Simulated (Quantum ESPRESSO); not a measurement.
**ZrO2 (Cubic zirconia): a worked LO-TO splitting**

How high does the longitudinal optical mode of ZrO2 (Cubic zirconia) lie, given the transverse one, the Born charge and ε∞?

Program: Quantum ESPRESSO 7.5. Level of theory: DFT LDA, scalar-relativistic, plane waves, PseudoDojo norm-conserving pseudopotentials. Results are calculated unless marked as measured.

The database entry behind the starting cell differs from later determinations by our own check (about 0.5 % short), so it need not match the best structure at ambient conditions.

### Step 1. The relaxed structure

It takes space group Fm-3m (No. 225, cubic). Conventional cell: a = 5.024 Å, b = 5.024 Å, c = 5.024 Å, α = 90.00°, β = 90.00°, γ = 90.00°. Zr has 8 O at 2.18 Å nearest. Nearest to O lie 4 Zr at 2.18 Å. Farther neighbours and most contacts between anions are not listed.

As a file:

```xyz
3
Lattice="-2.5122 0.0000 2.5122 0.0000 2.5122 2.5122 -2.5122 2.5122 0.0000" Properties=species:S:1:pos:R:3 pbc="T T T"
Zr    0.0000    0.0000    0.0000
O    -3.7682    3.7682    3.7682
O    -1.2561    1.2561    1.2561
```

This is the cell after its relaxation at this level of theory, not the database cell from which that began.

### Step 2. What the response run gave

A linear-response run on the relaxed cell, with the response to an electric field; only its zone-centre results are used. Cutoff 92 Ry, k mesh 8×8×8.

The log of the run:

```text
[banners, grids, parts of the stress and lines that vanish by symmetry left out]
Program PHONON v.7.5
     Reading xml data from directory:

[...]
Exchange-correlation= PW
                           (   1   4   0   0   0   0   0)
[...]
kinetic-energy cut-off    =      92.0000  Ry
     charge density cut-off    =     368.0000  Ry
     convergence threshold     =      1.0E-18
[...]
Exchange-correlation= PW
                           (   1   4   0   0   0   0   0)
[...]
q = (   0.0000000   0.0000000   0.0000000 )
     49 Sym.Ops. (with q -> -q+G )
     G cutoff =  420.1541  (  25605 G-vectors)     FFT grid: ( 45, 45, 45)
     number of k points=    29
[...]
Mode symmetry, O_h (m-3m)  point group:
[...]
Dielectric constant
[...]
End of electric fields calculation
          Dielectric constant in cartesian axis
          (       5.770393064      -0.000000000      -0.000000000 )
          (      -0.000000000       5.770393064       0.000000000 )
          (      -0.000000000       0.000000000       5.770393064 )
          Effective charges (d Force / dE) in cartesian axis without acoustic sum rule applied (asr)
           atom    1  Zr    Mean Z*:        5.74221
      Ex  (        5.74221       -0.00000       -0.00000 )
      Ey  (       -0.00000        5.74221        0.00000 )
      Ez  (       -0.00000        0.00000        5.74221 )
           atom    2  O     Mean Z*:       -2.87095
      Ex  (       -2.87095        0.00000        0.00000 )
      Ey  (        0.00000       -2.87095        0.00000 )
      Ez  (        0.00000        0.00000       -2.87095 )
           atom    3  O     Mean Z*:       -2.87095
      Ex  (       -2.87095        0.00000       -0.00000 )
      Ey  (        0.00000       -2.87095       -0.00000 )
      Ez  (       -0.00000       -0.00000       -2.87095 )
          Effective charges Sum: Mean:        0.00031
[...]
Effective charges (d Force / dE) in cartesian axis with asr applied:
           atom    1  Zr    Mean Z*:        5.74211
[...]
atom    2  O     Mean Z*:       -2.87105
[...]
atom    3  O     Mean Z*:       -2.87105
[...]
Representation #   1 modes #   1   2   3
[...]
End of self-consistent calculation
     Convergence has been achieved
     Representation #   2 modes #   4   5   6
[...]
End of self-consistent calculation
     Convergence has been achieved
     Representation #   3 modes #   7   8   9
[...]
End of self-consistent calculation
     Convergence has been achieved
[...]
Dielectric constant in cartesian axis
          (       5.770393064      -0.000000000      -0.000000000 )
          (      -0.000000000       5.770393064       0.000000000 )
          (      -0.000000000       0.000000000       5.770393064 )
          Effective charges (d Force / dE) in cartesian axis without acoustic sum rule applied (asr)
           atom    1  Zr    Mean Z*:        5.74221
      Ex  (        5.74221       -0.00000       -0.00000 )
      Ey  (       -0.00000        5.74221        0.00000 )
      Ez  (       -0.00000        0.00000        5.74221 )
           atom    2  O     Mean Z*:       -2.87095
      Ex  (       -2.87095        0.00000        0.00000 )
      Ey  (        0.00000       -2.87095        0.00000 )
      Ez  (        0.00000        0.00000       -2.87095 )
           atom    3  O     Mean Z*:       -2.87095
      Ex  (       -2.87095        0.00000       -0.00000 )
      Ey  (        0.00000       -2.87095       -0.00000 )
      Ez  (       -0.00000       -0.00000       -2.87095 )
          Effective charges Sum: Mean:        0.00031
[...]
Effective charges (d Force / dE) in cartesian axis with asr applied:
           atom    1  Zr    Mean Z*:        5.74211
[...]
atom    2  O     Mean Z*:       -2.87105
[...]
atom    3  O     Mean Z*:       -2.87105
[...]
q = (    0.000000000   0.000000000   0.000000000 )
[...]
freq (    1) =       0.034338 [THz] =       1.145396 [cm-1]
     freq (    2) =       0.034338 [THz] =       1.145396 [cm-1]
     freq (    3) =       0.034338 [THz] =       1.145396 [cm-1]
     freq (    4) =       7.944270 [THz] =     264.992328 [cm-1]
     freq (    5) =       7.944270 [THz] =     264.992328 [cm-1]
     freq (    6) =       7.944270 [THz] =     264.992328 [cm-1]
     freq (    7) =      17.471812 [THz] =     582.796901 [cm-1]
     freq (    8) =      17.471812 [THz] =     582.796901 [cm-1]
     freq (    9) =      17.471812 [THz] =     582.796901 [cm-1]
[...]
Mode symmetry, O_h (m-3m)  point group:
     freq (   1-   3) =          1.1  [cm-1]   --> T_1u G_15  G_4- I
     freq (   4-   6) =        265.0  [cm-1]   --> T_1u G_15  G_4- I
     freq (   7-   9) =        582.8  [cm-1]   --> T_2g G_25' G_5+ R

   JOB DONE.
```

```tsv
quantity	value
cell volume Ω (Å³)	31.708
mass of Zr (u)	91.224
mass of O (u)	15.999
Born charge of Zr, raw (e)	5.742
Born charge of O, raw (e)	-2.871
ε∞	5.770
ω(TO) after the sum rule (cm⁻¹)	265.0
```

### Step 3. The calculation

The charges must sum to zero over the cell; taking off their mean, 0.000 e, leaves Z* = 5.742 e on Zr. In the polar mode Zr moves against the two O, so the reduced mass is μ = 91.22 × 32.00 / 123.22 = 23.689 u.

A longitudinal wave builds up a field that adds to the restoring force: ω(LO)² = ω(TO)² + 4π Z*² / (μ Ω ε∞), in Hartree atomic units. With μ = 43182 electron masses and Ω = 213.98 bohr³ the second term is 7.7711e-06 Ha², or 374326 cm⁻² (1 Ha = 219474.6 cm⁻¹).

So ω(LO) = √(70214 + 374326) = 666.7 cm⁻¹, and by the Lyddane-Sachs-Teller relation ε₀ = ε∞ (ω(LO)/ω(TO))² = 36.53.

### Step 4. Check against the program

The analysis program adds the same non-analytic term to the full matrix, here for q along (1 0 0).

The log of the run:

```text
[banners, grids, parts of the stress and lines that vanish by symmetry left out]
[banner, memory and clock lines left out]
Program DYNMAT v.7.5

     Reading Dynamical Matrix from file g.dyn
     ...Force constants read
     ...epsilon and Z* read

     Polarizability (A^3 units)
     multiply by 0.386081 for Clausius-Mossotti correction
        12.036867   -0.000000   -0.000000
        -0.000000   12.036867    0.000000
        -0.000000    0.000000   12.036867

     IR activities are in (D/A)^2/amu units

# mode   [cm-1]    [THz]      IR
    1     -0.00   -0.0000    0.0000
    2      0.00    0.0000    0.0000
[...]
8    582.79   17.4716    0.0000
    9    666.74   19.9883   32.1120

[end of the log left out, with the tail of the file of modes that dynmat.x writes under the same name]
```

ε₀ comes from the program's run without a direction of q.

```tsv
quantity	by hand	program
ω(LO) (cm⁻¹)	666.7	666.7
ε₀	36.53	36.53
```

### Step 5. Outcome

| Item | Value |
| --- | --- |
| TO mode | 265.0 cm⁻¹ |
| LO mode | 666.7 cm⁻¹ |
| static dielectric constant | 36.53 |

In words: The LO mode of ZrO2 (Cubic zirconia) lies at 667 cm⁻¹, 402 cm⁻¹ above the TO mode; the formula meets the program within 0.1 cm⁻¹, as it must for a cubic crystal with one polar mode. ω(LO)² − ω(TO)² goes with Z*²/ε∞: an error of 5 % in ε∞ would move the LO mode by 13.5 cm⁻¹, and semilocal functionals tend to overestimate ε∞. These are harmonic values at zero temperature, at the volume of this functional, for the structure held cubic; stability elsewhere in the zone is no part of this calculation.

Measured cost of this study's runs, whether or not they are used above (LDA, ZrO2, 3 atoms, k-mesh 8×8×8, cutoff 92 Ry), on shared hosts:

| program | run | hardware | runs | wall time |
| --- | --- | --- | --- | --- |
| Quantum ESPRESSO's pw.x | SCF | 4 MPI ranks of Intel Xeon at 2.60GHz (Ice Lake) | 1 | 10 s |
| Quantum ESPRESSO's ph.x | phonons by linear response | 4 MPI ranks of Intel Xeon at 2.60GHz (Ice Lake) | 1 | 3.4 min |
| Quantum ESPRESSO's dynmat.x | zone-centre modes, IR and Raman | 1 thread of Intel Xeon at 2.60GHz (Ice Lake) | 2 | 0.59 to 0.61 s each |

Each time is that of one step. Some steps read the files of earlier runs, which need not all be listed here.

[Host names and launcher messages were left out of these logs when they were recorded.]

[Logs are printed without paths, hosts, clocks, repeated set-up lines and the standing remarks that a program may print on its own settings, such as how far it seeks lower states.]

[Hosts, paths, dates, database ids (printed as entryN), source tags and the programs' standing remarks are cut or masked in the printed files.]
